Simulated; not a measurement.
System: BeTe, space group F-43m.

Symmetry: F-43m, No. 216, cubic system. The conventional cell has a = 5.555 Å, b = 5.555 Å, c = 5.555 Å, α = 90.00°, β = 90.00°, γ = 90.00°. Nearest to Be lie 4 Te at 2.41 Å. Nearest to Te lie 4 Be at 2.41 Å. Farther neighbours and most contacts between anions are not listed.

```cif
data_structure
_symmetry_space_group_name_H-M 'P 1'
_symmetry_Int_Tables_number 1
_cell_length_a 3.9277
_cell_length_b 3.9277
_cell_length_c 3.9277
_cell_angle_alpha 60.000
_cell_angle_beta 60.000
_cell_angle_gamma 60.000
_cell_volume 42.85
loop_
_atom_site_label
_atom_site_type_symbol
_atom_site_fract_x
_atom_site_fract_y
_atom_site_fract_z
_atom_site_occupancy
Be1 Be 0.00000 0.00000 0.00000 1
Te2 Te 0.25000 0.25000 0.25000 1
```

Computed with an electronic-structure code: DFT LDA, scalar-relativistic, plane waves, PAW. Settings: cutoff 420 eV, 8×8×8 k-mesh, fixed occupations, 4×4×4 q-mesh. The log warns that the k-mesh is coarse for the response calculation and asks for a check on a denser one.

The database entry behind the starting cell differs from later determinations by our own check (an axis about 1.5 % short against later determinations), so it need not match the best structure at ambient conditions.

In doubt: the program warns that the response may not be converged on this k-mesh, which bears on the force constants and all frequencies.

Predict the C_V, S against temperature.

At high temperature every mode holds k_B, so the heat capacity tends to 3R = 24.94 J/(mol K) a mole of atoms; it reaches 24.43 at 1000 K. The C_V, S is 20.4 J/mol-atom/K at 300 K (C_V); 26.1 J/mol-atom/K at 300 K (S).

Table of C_V, S by temperature; values in J/mol-atom/K:

| temperature (K) | C_V | S |
| --- | --- | --- |
| 0 | 0 | 0 |
| 50 | 6.18 | 3.13 |
| 100 | 10.8 | 9.06 |
| 150 | 14.1 | 14.1 |
| 200 | 16.9 | 18.5 |
| 250 | 18.9 | 22.6 |
| 300 | 20.4 | 26.1 |
| 350 | 21.4 | 29.4 |
| 400 | 22.1 | 32.3 |
| 450 | 22.6 | 34.9 |
| 500 | 23.0 | 37.3 |
| 550 | 23.3 | 39.5 |
| 600 | 23.6 | 41.6 |
| 650 | 23.8 | 43.5 |
| 700 | 23.9 | 45.2 |
| 750 | 24.1 | 46.9 |
| 800 | 24.2 | 48.4 |
| 850 | 24.2 | 49.9 |
| 900 | 24.3 | 51.3 |
| 950 | 24.4 | 52.6 |
| 1000 | 24.4 | 53.9 |

Measured cost of this study's runs, whether or not they are used above (LDA, BeTe, 2 atoms, cutoff 420 eV), all on 4 threads of Arm Neoverse V1, shared host:

| run | k-mesh | q-mesh | runs | wall time |
| --- | --- | --- | --- | --- |
| SCF | 6×6×6 | – | 1 | 0.46 s |
| cell relaxation | 8×8×8 | – | 2 | 1.4 to 2.4 s each |
| DFPT phonons | 8×8×8 | 4×4×4 | 6 | 75 to 84 s each |
| SCF | 8×8×8 | – | 5 | 0.6 to 0.63 s each |

[Logs are printed without paths, hosts, clocks, repeated set-up lines and the standing remarks that a program may print on its own settings, such as how far it seeks lower states.]

[Hosts, paths, dates, database ids (printed as entryN), source tags and the programs' standing remarks are cut or masked in the printed files.]

[A step with changed settings may run another functional than the one named; its input shows which.]
